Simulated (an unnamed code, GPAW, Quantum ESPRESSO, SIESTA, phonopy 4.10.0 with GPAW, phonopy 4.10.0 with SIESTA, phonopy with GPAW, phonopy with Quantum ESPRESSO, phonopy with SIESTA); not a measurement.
# NbN (P6_3/mmc): zone-centre modes from displaced atoms, part 2 of 2

Aim: the zone-centre modes of NbN (P6_3/mmc) from the forces on displaced atoms, in more than one program.

Quantum ESPRESSO 7.5; DFT LDA, scalar-relativistic, plane waves, JTH PAW pseudopotentials (first level; the others are named where they enter).

So far, highest optical zone-centre mode (no LO-TO term) (cm⁻¹): step 5 (from forces to phonons, Quantum ESPRESSO LDA (own cell)) 675.

## (7) Displaced cells, GPAW LDA (own cell)

Level of this step: DFT LDA, scalar-relativistic, plane waves, GPAW PAW setups (GPAW).

File forces.py:

```python
import os
import numpy as np
from ase.io import read, write
from gpaw import GPAW, PW, FermiDirac
from glob import glob
from ase.parallel import parprint, world

def calculator(label):
    return GPAW(mode=PW(650), xc='LDA', kpts={'size': (18, 18, 8), 'gamma': True}, occupations=FermiDirac(0.1),
                convergence={'forces': 1e-4, 'density': 1e-7}, maxiter=200, txt=label + '.txt')

forces = []
for name in sorted(glob('POSCAR-*')):
    atoms = read(name, format='vasp')
    atoms.calc = calculator(name.replace('POSCAR', 'disp'))
    forces.append(atoms.get_forces())
    parprint(name, 'energy', round(atoms.get_potential_energy(), 6), 'eV  largest force', round(float(abs(forces[-1]).max()), 5), 'eV/A', flush=True)
if world.rank == 0:
    np.save('forces.npy', np.array(forces))
```

File POSCAR:

```
Nb N 
 1.0000000000000000
     2.9329167176763735    0.0000000000000000    0.0000000000000000
    -1.4664583838381866    2.5399803702580552    0.0000000000000000
     0.0000000000000000    0.0000000000000000    5.4509762999999998
 Nb  N  
   2   2
Direct
  0.3333333333333333  0.6666666666666666  0.2500000000000000
  0.6666666666666666  0.3333333333333333  0.7500000000000000
  0.0000000000000000  0.0000000000000000  0.0000000000000000
  0.0000000000000000  0.0000000000000000  0.5000000000000000
```

File displace.py:

```python
import phonopy
from phonopy.interface.calculator import read_crystal_structure, write_supercells_with_displacements

cell, info = read_crystal_structure('POSCAR', interface_mode='vasp')
ph = phonopy.Phonopy(cell, supercell_matrix=[1, 1, 1], primitive_matrix='P')
ph.generate_displacements(distance=0.02)
write_supercells_with_displacements('vasp', ph.supercell, ph.supercells_with_displacements)
ph.save('phonopy_disp.yaml')
print(len(ph.supercells_with_displacements), 'displaced supercells of', len(ph.supercell), 'atoms')
```

Run with:

```bash
python displace.py
mpirun -n 4 gpaw python forces.py
```

Log:

```text
POSCAR-001 energy -46.822307 eV  largest force 0.53258 eV/A
POSCAR-002 energy -46.823673 eV  largest force 0.37378 eV/A
```

Worked out from the results:

| Quantity | Value |
| --- | --- |
| net force left over, by displaced cell | 0, 1.50e-4 eV/Å |

The largest force components lie between 0.37 and 0.53 eV/Å. The forces are taken at 650 eV, well under the cutoff of the relaxation, so they carry a larger basis error.

## (8) From forces to phonons, GPAW LDA (own cell)

File phonons.py:

```python
import numpy as np
import phonopy

ph = phonopy.load('phonopy_disp.yaml', produce_fc=False, is_nac=False)
f = np.load('forces.npy')
ph.forces = f - f.mean(axis=1, keepdims=True)
ph.produce_force_constants()
ph.symmetrize_force_constants()
ph.run_qpoints([[0, 0, 0]])
print('THz', np.round(ph.qpoints.frequencies[0], 3))
ph.set_irreps([0, 0, 0], degeneracy_tolerance=0.05)
ph.show_irreps()
```

Run with:

```bash
python phonons.py
```

Log:

```text
THz [-0.     0.     0.     5.487  5.487 10.471 14.136 14.136 15.115 15.115
 19.43  20.308]

-------------------------------
  Irreducible representations
-------------------------------
q-point: [0. 0. 0.]
Point group: 6/mmm
Point group at q-point: 6/mmm

Original rotation matrices:

     1         2         3         4         5         6
 --------  --------  --------  --------  --------  --------
  1  0  0  -1  0  0   1 -1  0  -1  1  0   0 -1  0   0  1  0
  0  1  0   0 -1  0   1  0  0  -1  0  0   1 -1  0  -1  1  0
  0  0  1   0  0 -1   0  0  1   0  0 -1   0  0  1   0  0 -1

     7         8         9        10        11        12
 --------  --------  --------  --------  --------  --------
 -1  0  0   1  0  0  -1  1  0   1 -1  0   0  1  0   0 -1  0
  0 -1  0   0  1  0  -1  0  0   1  0  0  -1  1  0   1 -1  0
  0  0  1   0  0 -1   0  0  1   0  0 -1   0  0  1   0  0 -1

    13        14        15        16        17        18
 --------  --------  --------  --------  --------  --------
  0 -1  0   0  1  0  -1  0  0   1  0  0  -1  1  0   1 -1  0
 -1  0  0   1  0  0  -1  1  0   1 -1  0   0  1  0   0 -1  0
  0  0 -1   0  0  1   0  0 -1   0  0  1   0  0 -1   0  0  1

    19        20        21        22        23        24
 --------  --------  --------  --------  --------  --------
  0  1  0   0 -1  0   1  0  0  -1  0  0   1 -1  0  -1  1  0
  1  0  0  -1  0  0   1 -1  0  -1  1  0   0 -1  0   0  1  0
  0  0 -1   0  0  1   0  0 -1   0  0  1   0  0 -1   0  0  1

Transformation matrix:

 1.000  0.000  0.000
 0.000  1.000  0.000
 0.000  0.000  1.000

Rotation matrices after transformation matrix:

     E         i        C6        S3        C3        S6
 --------  --------  --------  --------  --------  --------
  1  0  0  -1  0  0   1 -1  0  -1  1  0   0 -1  0   0  1  0
  0  1  0   0 -1  0   1  0  0  -1  0  0   1 -1  0  -1  1  0
  0  0  1   0  0 -1   0  0  1   0  0 -1   0  0  1   0  0 -1

    C2        sgh       C3        S6        C6        S3
 --------  --------  --------  --------  --------  --------
 -1  0  0   1  0  0  -1  1  0   1 -1  0   0  1  0   0 -1  0
  0 -1  0   0  1  0  -1  0  0   1  0  0  -1  1  0   1 -1  0
  0  0  1   0  0 -1   0  0  1   0  0 -1   0  0  1   0  0 -1

   C2''       sgv       C2'       sgd      C2''       sgv
 --------  --------  --------  --------  --------  --------
  0 -1  0   0  1  0  -1  0  0   1  0  0  -1  1  0   1 -1  0
 -1  0  0   1  0  0  -1  1  0   1 -1  0   0  1  0   0 -1  0
  0  0 -1   0  0  1   0  0 -1   0  0  1   0  0 -1   0  0  1

    C2'       sgd      C2''       sgv       C2'       sgd
 --------  --------  --------  --------  --------  --------
  0  1  0   0 -1  0   1  0  0  -1  0  0   1 -1  0  -1  1  0
  1  0  0  -1  0  0   1 -1  0  -1  1  0   0 -1  0   0  1  0
  0  0 -1   0  0  1   0  0 -1   0  0  1   0  0 -1   0  0  1

Character table:

  1 (  -0.000): Not found. Try adjusting tolerance value in IRREPS.
    ( 3,   0.0) ( 3, 180.0) ( 2,   0.0) ( 2, 180.0) ( 0,   0.0) ( 0,   0.0)
    ( 1, 180.0) ( 1,   0.0) ( 0,   0.0) ( 0,   0.0) ( 2,   0.0) ( 2, 180.0)
    ( 1, 180.0) ( 1,   0.0) ( 1, 180.0) ( 1,   0.0) ( 1, 180.0) ( 1,   0.0)
    ( 1, 180.0) ( 1,   0.0) ( 1, 180.0) ( 1,   0.0) ( 1, 180.0) ( 1,   0.0)

  4 (   5.487): E2g
    ( 2,   0.0) ( 2,   0.0) ( 1, 180.0) ( 1, 180.0) ( 1, 180.0) ( 1, 180.0)
    ( 2,   0.0) ( 2,   0.0) ( 1, 180.0) ( 1, 180.0) ( 1, 180.0) ( 1, 180.0)
    ( 0,   0.0) ( 0,   0.0) ( 0,   0.0) ( 0,   0.0) ( 0,   0.0) ( 0,   0.0)
    ( 0,   0.0) ( 0,   0.0) ( 0,   0.0) ( 0,   0.0) ( 0,   0.0) ( 0,   0.0)

  6 (  10.471): B1g
    ( 1,   0.0) ( 1,   0.0) ( 1, 180.0) ( 1, 180.0) ( 1,   0.0) ( 1,   0.0)
    ( 1, 180.0) ( 1, 180.0) ( 1,   0.0) ( 1,   0.0) ( 1, 180.0) ( 1, 180.0)
    ( 1, 180.0) ( 1, 180.0) ( 1,   0.0) ( 1,   0.0) ( 1, 180.0) ( 1, 180.0)
    ( 1,   0.0) ( 1,   0.0) ( 1, 180.0) ( 1, 180.0) ( 1,   0.0) ( 1,   0.0)

  7 (  14.136): E1u
    ( 2,   0.0) ( 2, 180.0) ( 1,   0.0) ( 1, 180.0) ( 1, 180.0) ( 1,   0.0)
    ( 2, 180.0) ( 2,   0.0) ( 1, 180.0) ( 1,   0.0) ( 1,   0.0) ( 1, 180.0)
    ( 0,   0.0) ( 0,   0.0) ( 0,   0.0) ( 0,   0.0) ( 0,   0.0) ( 0,   0.0)
    ( 0,   0.0) ( 0,   0.0) ( 0,   0.0) ( 0,   0.0) ( 0,   0.0) ( 0,   0.0)

  9 (  15.115): E2u
[...]
11 (  19.430): A2u
    ( 1,   0.0) ( 1, 180.0) ( 1,   0.0) ( 1, 180.0) ( 1,   0.0) ( 1, 180.0)
    ( 1,   0.0) ( 1, 180.0) ( 1,   0.0) ( 1, 180.0) ( 1,   0.0) ( 1, 180.0)
    ( 1, 180.0) ( 1,   0.0) ( 1, 180.0) ( 1,   0.0) ( 1, 180.0) ( 1,   0.0)
    ( 1, 180.0) ( 1,   0.0) ( 1, 180.0) ( 1,   0.0) ( 1, 180.0) ( 1,   0.0)

 12 (  20.308): B2u
    ( 1,   0.0) ( 1, 180.0) ( 1, 180.0) ( 1,   0.0) ( 1,   0.0) ( 1, 180.0)
    ( 1, 180.0) ( 1,   0.0) ( 1,   0.0) ( 1, 180.0) ( 1, 180.0) ( 1,   0.0)
    ( 1,   0.0) ( 1, 180.0) ( 1, 180.0) ( 1,   0.0) ( 1,   0.0) ( 1, 180.0)
    ( 1, 180.0) ( 1,   0.0) ( 1,   0.0) ( 1, 180.0) ( 1, 180.0) ( 1,   0.0)
```

Worked out from the results:

* highest optical zone-centre mode (no LO-TO term): 677.4 cm⁻¹
* lowest optical zone-centre mode: 183.0 cm⁻¹

No LO-TO term; unit eigenvectors of the mass-weighted matrix. Modes at Γ, with each element's share of the kinetic energy:

| mode | frequency (cm⁻¹) | Nb % | N % |
| --- | --- | --- | --- |
| 1 | 0.0 | 87 | 13 |
| 2 | 0.0 | 87 | 13 |
| 3 | 0.0 | 87 | 13 |
| 4 | 183.0 | 100 | 0 |
| 5 | 183.0 | 100 | 0 |
| 6 | 349.3 | 100 | 0 |
| 7 | 471.5 | 13 | 87 |
| 8 | 471.5 | 13 | 87 |
| 9 | 504.2 | 0 | 100 |
| 10 | 504.2 | 0 | 100 |
| 11 | 648.1 | 13 | 87 |
| 12 | 677.4 | 0 | 100 |

The highest optical mode goes from 675.3 cm⁻¹ in the first level to 677.4 cm⁻¹, in a cell 0.9 % smaller, which alone would push it that way.

## (9) Side by side: Quantum ESPRESSO LDA JTH PAW 50 (own cell) and GPAW LDA 650 (own cell)

Modes are matched by rank at each shared wavevector, so modes of unlike symmetry can be paired where their order differs.

Worked out from the results:

```yaml
root_mean_square_difference: 1.1 cm⁻¹
largest_difference: 2.1 cm⁻¹
```

Mode numbers are those of the first run; the acoustic modes at Γ are left out. Frequencies side by side, by row:

| q (reciprocal lattice) | mode | Quantum ESPRESSO LDA JTH PAW 50 (own cell) (cm⁻¹) | GPAW LDA 650 (own cell) (cm⁻¹) |
| --- | --- | --- | --- |
| 0 0 0 | 4 | 183.1 | 183 |
| 0 0 0 | 5 | 183.1 | 183 |
| 0 0 0 | 6 | 348.6 | 349.3 |
| 0 0 0 | 7 | 473.2 | 471.5 |
| 0 0 0 | 8 | 473.2 | 471.5 |
| 0 0 0 | 9 | 504.4 | 504.2 |
| 0 0 0 | 10 | 504.4 | 504.2 |
| 0 0 0 | 11 | 648.3 | 648.1 |
| 0 0 0 | 12 | 675.3 | 677.4 |

The largest difference on the solved modes is 2.1 cm⁻¹, 0.31 % of the first level's highest frequency.

## (10) The level's own cell, SIESTA LDA DZP

A level has its own equilibrium cell, which is sought here; levels that aren't relaxed below take the first one's cell. Strictly confined atomic orbitals (DZP) keep the basis small; forces then carry an error of the basis and a ripple from the real-space grid.

This step: DFT LDA, numerical atomic orbitals (DZP), PseudoDojo norm-conserving pseudopotentials converted to PSML (SIESTA 5.4.2).

File relax.py:

```python
import os
import numpy as np
from ase.io import read, write
from ase.units import Rydberg
from ase.calculators.siesta import Siesta
from ase.calculators.siesta.parameters import Species
from ase.constraints import FixSymmetry
from ase.optimize import BFGS
from ase.filters import FrechetCellFilter

def calculator(label):
    return Siesta(label='siesta', directory=label, command='mpirun -n 4 siesta < PREFIX.fdf > PREFIX.out', xc='PW92', basis_set='DZP',
                  energy_shift=0.005 * Rydberg, mesh_cutoff=800 * Rydberg, spin='non-polarized', pseudo_path=os.path.abspath('pseudo'), symlink_pseudos=True,
                  species=[Species(symbol=e, basis_set='DZP', pseudopotential=e + '.psml') for e in ['Nb', 'N']],
                  fdf_arguments={'kgrid.MonkhorstPack': ['18 0 0 0.0', '0 18 0 0.0', '0 0 8 0.0'], 'SCF.DM.Tolerance': 1e-6, 'MaxSCFIterations': 200, 'SCF.MustConverge': True,
                                 'ElectronicTemperature': '0.1 eV', 'SCF.Mixer.Weight': 0.2, 'SCF.Mixer.History': 8, 'Diag.ParallelOverK': True,
                                 'Grid.CellSampling': ['0.5 0.5 0.0', '0.5 0.0 0.5', '0.0 0.5 0.5']})

atoms = read('POSCAR')
atoms.set_constraint(FixSymmetry(atoms, symprec=1e-3))
atoms.calc = calculator('relax')
opt = BFGS(FrechetCellFilter(atoms), trajectory='relax.traj')
if not opt.run(fmax=0.002, steps=80):
    raise RuntimeError('relaxation not converged')
print('cell', atoms.cell.cellpar().round(4), 'volume per atom', round(atoms.get_volume() / len(atoms), 4))
```

File POSCAR:

```
Nb N 
 1.0000000000000000
     2.9411801094077759    0.0000000000000000    0.0000000000000000
    -1.4705900797038876    2.5471366774188722    0.0000000000000000
     0.0000000000000000    0.0000000000000000    5.4696887000000007
 Nb  N  
   2   2
Direct
  0.3333333333333333  0.6666666666666666  0.2500000000000000
  0.6666666666666666  0.3333333333333333  0.7500000000000001
  0.0000000000000000  0.0000000000000000  0.0000000000000000
  0.0000000000000000  0.0000000000000000  0.5000000000000000
```

Run with:

```bash
python relax.py
```

Log:

```text
[clock times left out]
Step          Energy          fmax
BFGS:    0    -3960.933184        0.616147
BFGS:    1    -3960.942585        0.470518
BFGS:    2    -3960.954405        0.059544
[...]
BFGS:    6    -3960.954710        0.003237
BFGS:    7    -3960.954711        0.000164
cell [  2.956    2.956    5.5278  90.      90.     120.    ] volume per atom 10.4574
```

Hardware: 4 MPI ranks.

Step by step:

| step | energy less that of the first step (eV) | largest force (eV/Å) | volume (Å³) |
| --- | --- | --- | --- |
| 1 | 0.0000 | 0.0018 | 40.98 |
| 2 | -0.0094 | 0.0005 | 41.19 |
| 3 | -0.0212 | 0.0018 | 41.82 |
| 4 | -0.0213 | 0.0015 | 41.84 |
| 5 | -0.0214 | 0.0016 | 41.86 |
| 6 | -0.0215 | 0.0016 | 41.85 |
| 7 | -0.0215 | 0.0019 | 41.83 |
| 8 | -0.0215 | 0.0017 | 41.83 |

| conventional cell, symmetrised | before | after | change |
| --- | --- | --- | --- |
| a (Å) | 2.941 | 2.956 | +0.5 % |
| b (Å) | 2.941 | 2.956 | +0.5 % |
| c (Å) | 5.470 | 5.528 | +1.1 % |
| volume (Å³/atom) | 10.24 | 10.46 | +2.1 % |

Final coordinates:

```xyz
4
Lattice="2.9560 0.0000 0.0000 -1.4780 2.5599 0.0000 0.0000 0.0000 5.5278" Properties=species:S:1:pos:R:3 pbc="T T T"
Nb    0.0000    1.7066    1.3820
Nb    1.4780    0.8533    4.1459
N     0.0000    0.0000    0.0000
N     0.0000    0.0000    2.7639
```

Numbers from this step:

* volume per atom: 10.46 Å³

Its volume is 2.1 % above that of the first level.

## (11) Displaced cells, SIESTA LDA DZP (own cell)

File forces.py:

```python
import os
import numpy as np
from ase.io import read, write
from ase.units import Rydberg
from ase.calculators.siesta import Siesta
from ase.calculators.siesta.parameters import Species
from glob import glob

def calculator(label):
    return Siesta(label='siesta', directory=label, command='mpirun -n 4 siesta < PREFIX.fdf > PREFIX.out', xc='PW92', basis_set='DZP',
                  energy_shift=0.005 * Rydberg, mesh_cutoff=800 * Rydberg, spin='non-polarized', pseudo_path=os.path.abspath('pseudo'), symlink_pseudos=True,
                  species=[Species(symbol=e, basis_set='DZP', pseudopotential=e + '.psml') for e in ['Nb', 'N']],
                  fdf_arguments={'kgrid.MonkhorstPack': ['18 0 0 0.0', '0 18 0 0.0', '0 0 8 0.0'], 'SCF.DM.Tolerance': 1e-6, 'MaxSCFIterations': 200, 'SCF.MustConverge': True,
                                 'ElectronicTemperature': '0.1 eV', 'SCF.Mixer.Weight': 0.2, 'SCF.Mixer.History': 8, 'Diag.ParallelOverK': True,
                                 'Grid.CellSampling': ['0.5 0.5 0.0', '0.5 0.0 0.5', '0.0 0.5 0.5']})

forces = []
for name in sorted(glob('POSCAR-*')):
    atoms = read(name, format='vasp')
    atoms.calc = calculator(name.replace('POSCAR', 'disp'))
    forces.append(atoms.get_forces())
    print(name, 'energy', round(atoms.get_potential_energy(), 6), 'eV  largest force', round(float(abs(forces[-1]).max()), 5), 'eV/A', flush=True)
np.save('forces.npy', np.array(forces))
```

File POSCAR:

```
Nb N 
 1.0000000000000000
     2.9559595964432406    0.0000000000000000    0.0000000000000000
    -1.4779797982216203    2.5599361030802434    0.0000000000000000
     0.0000000000000000    0.0000000000000000    5.5278359000000004
 Nb  N  
   2   2
Direct
  0.3333333333333333  0.6666666666666666  0.2500000000000000
  0.6666666666666666  0.3333333333333333  0.7500000000000001
  0.0000000000000000  0.0000000000000000  0.0000000000000000
  0.0000000000000000  0.0000000000000000  0.5000000000000000
```

displace.py is that of step 7.

Run with:

```bash
python displace.py
python forces.py
```

Log:

```text
POSCAR-001 energy -3960.921217 eV  largest force 0.53915 eV/A
POSCAR-002 energy -3960.922641 eV  largest force 0.37294 eV/A
```

Numbers from this step:

```yaml
net_force_left_over_by_displaced_cell: 0.00168, 2.70e-4 eV/Å
```

The largest force components lie between 0.37 and 0.54 eV/Å.

## (12) Force constants by phonopy, SIESTA LDA DZP (own cell)

phonons.py is that of step 8.

Run with:

```bash
python phonons.py
```

Log:

```text
THz [-0.     0.     0.     5.523  5.523 10.552 14.112 14.112 14.998 14.998
 19.424 20.251]

-------------------------------
  Irreducible representations
-------------------------------
q-point: [0. 0. 0.]
Point group: 6/mmm
Point group at q-point: 6/mmm

Original rotation matrices:

     1         2         3         4         5         6
 --------  --------  --------  --------  --------  --------
  1  0  0  -1  0  0   1 -1  0  -1  1  0   0 -1  0   0  1  0
  0  1  0   0 -1  0   1  0  0  -1  0  0   1 -1  0  -1  1  0
  0  0  1   0  0 -1   0  0  1   0  0 -1   0  0  1   0  0 -1

     7         8         9        10        11        12
 --------  --------  --------  --------  --------  --------
[...]
13        14        15        16        17        18
 --------  --------  --------  --------  --------  --------
[...]
19        20        21        22        23        24
[...]
Transformation matrix:

 1.000  0.000  0.000
 0.000  1.000  0.000
 0.000  0.000  1.000

Rotation matrices after transformation matrix:

     E         i        C6        S3        C3        S6
[...]
C2        sgh       C3        S6        C6        S3
[...]
C2''       sgv       C2'       sgd      C2''       sgv
 --------  --------  --------  --------  --------  --------
[...]
C2'       sgd      C2''       sgv       C2'       sgd
 --------  --------  --------  --------  --------  --------
[...]
1  0  0  -1  0  0   1 -1  0  -1  1  0   0 -1  0   0  1  0
  0  0 -1   0  0  1   0  0 -1   0  0  1   0  0 -1   0  0  1

Character table:

  1 (  -0.000): Not found. Try adjusting tolerance value in IRREPS.
    ( 3,   0.0) ( 3, 180.0) ( 2,   0.0) ( 2, 180.0) ( 0,   0.0) ( 0,   0.0)
    ( 1, 180.0) ( 1,   0.0) ( 0,   0.0) ( 0,   0.0) ( 2,   0.0) ( 2, 180.0)
    ( 1, 180.0) ( 1,   0.0) ( 1, 180.0) ( 1,   0.0) ( 1, 180.0) ( 1,   0.0)
[...]
4 (   5.523): E2g
[...]
6 (  10.552): B1g
[...]
7 (  14.112): E1u
[...]
9 (  14.998): E2u
[...]
11 (  19.424): A2u
[...]
12 (  20.251): B2u
[...]
( 1,   0.0) ( 1, 180.0) ( 1, 180.0) ( 1,   0.0) ( 1,   0.0) ( 1, 180.0)
    ( 1, 180.0) ( 1,   0.0) ( 1,   0.0) ( 1, 180.0) ( 1, 180.0) ( 1,   0.0)
```

Worked out from the results:

```
highest optical zone-centre mode (no LO-TO term) : 675.5 cm⁻¹
lowest optical zone-centre mode                  : 184.2 cm⁻¹
```

No LO-TO term; unit eigenvectors of the mass-weighted matrix. The modes at Γ (shares of kinetic energy by element, %):

| mode | frequency (cm⁻¹) | Nb % | N % |
| --- | --- | --- | --- |
| 1 | 0.0 | 87 | 13 |
| 2 | 0.0 | 87 | 13 |
| 3 | 0.0 | 87 | 13 |
| 4 | 184.2 | 100 | 0 |
| 5 | 184.2 | 100 | 0 |
| 6 | 352.0 | 100 | 0 |
| 7 | 470.7 | 13 | 87 |
| 8 | 470.7 | 13 | 87 |
| 9 | 500.3 | 0 | 100 |
| 10 | 500.3 | 0 | 100 |
| 11 | 647.9 | 13 | 87 |
| 12 | 675.5 | 0 | 100 |

The highest optical mode goes from 675.3 cm⁻¹ in the first level to 675.5 cm⁻¹, in a cell 2.1 % larger.

## (13) Side by side: Quantum ESPRESSO LDA JTH PAW 50 (own cell) and SIESTA LDA DZP (own cell)

Modes are paired by rank here, not by symmetry.

Worked out from the results:

```
root-mean-square difference : 2.61 cm⁻¹
largest difference          : 4.14 cm⁻¹
```

Mode numbers are those of the first run; the acoustic modes at Γ are left out. Frequencies side by side, by row:

| q (reciprocal lattice) | mode | Quantum ESPRESSO LDA JTH PAW 50 (own cell) (cm⁻¹) | SIESTA LDA DZP (own cell) (cm⁻¹) |
| --- | --- | --- | --- |
| 0 0 0 | 4 | 183.1 | 184.2 |
| 0 0 0 | 5 | 183.1 | 184.2 |
| 0 0 0 | 6 | 348.6 | 352 |
| 0 0 0 | 7 | 473.2 | 470.7 |
| 0 0 0 | 8 | 473.2 | 470.7 |
| 0 0 0 | 9 | 504.4 | 500.3 |
| 0 0 0 | 10 | 504.4 | 500.3 |
| 0 0 0 | 11 | 648.3 | 647.9 |
| 0 0 0 | 12 | 675.3 | 675.5 |

The largest difference on the solved modes is 4.1 cm⁻¹, 0.61 % of the first level's highest frequency, between 504 and 500 cm⁻¹ as paired by rank.

## (14) The ladder

Results are set side by side.

Optical modes at the zone centre, no LO-TO term. Levels:

| level | volume (Å³/atom) | highest (cm⁻¹) | median (cm⁻¹) | lowest optical (cm⁻¹) | imaginary modes |
| --- | --- | --- | --- | --- | --- |
| Quantum ESPRESSO LDA JTH PAW 50 (own cell) | 10.24 | 675.3 | 473.2 | 183.1 | 0 |
| GPAW LDA 650 (own cell) | 10.15 | 677.4 | 471.5 | 183 | 0 |
| SIESTA LDA DZP (own cell) | 10.46 | 675.5 | 470.7 | 184.2 | 0 |

The highest mode spans 675.3 to 677.4 cm⁻¹ over the rows.

## (15) Outcome

- space group after relaxation: P6_3/mmc
- highest and lowest optical mode, Quantum ESPRESSO LDA JTH PAW 50 (own cell): 675 and 183 cm⁻¹
- highest and lowest optical mode, GPAW LDA 650 (own cell): 677 and 183 cm⁻¹
- highest and lowest optical mode, SIESTA LDA DZP (own cell): 676 and 184 cm⁻¹
- highest optical zone-centre mode (no LO-TO term) (first level): 675.3 cm⁻¹

With Quantum ESPRESSO LDA the optical modes of NbN at the zone centre run from 183 to 675 cm⁻¹, so it is stable at Γ. Each in its own relaxed cell, GPAW LDA 650 misses Quantum ESPRESSO LDA JTH PAW 50 by 0.16 %, and SIESTA LDA DZP, the farthest, misses it by 0.39 % of its highest frequency (root mean square). GPAW LDA 650 (own cell) and SIESTA LDA DZP (own cell) stand 0.33 % apart by the same measure. Where modes are paired by rank, a crossing of modes can hide larger changes than these shares show. No row of the table has an imaginary mode at the zone centre; other wavevectors were not solved. These are harmonic frequencies at zero temperature: anharmonic shifts and linewidths and thermal expansion are left out. In a metal the frequencies hang on the k mesh and the smearing, most of all near Kohn anomalies. The unnamed code's run uses PAW files made for PBE under another functional. The electrons are smeared by 0.1 eV in the forces, which acts like an electron temperature; in a metal or semimetal, modes can move by several per cent with it and with the k mesh.

[Host names and launcher messages were left out of these logs when they were recorded.]

[Logs are printed without paths, hosts, clocks, repeated set-up lines and the standing remarks that a program may print on its own settings, such as how far it seeks lower states.]

[Hosts, paths, dates, database ids (printed as entryN), source tags and the programs' standing remarks are cut or masked in the printed files.]
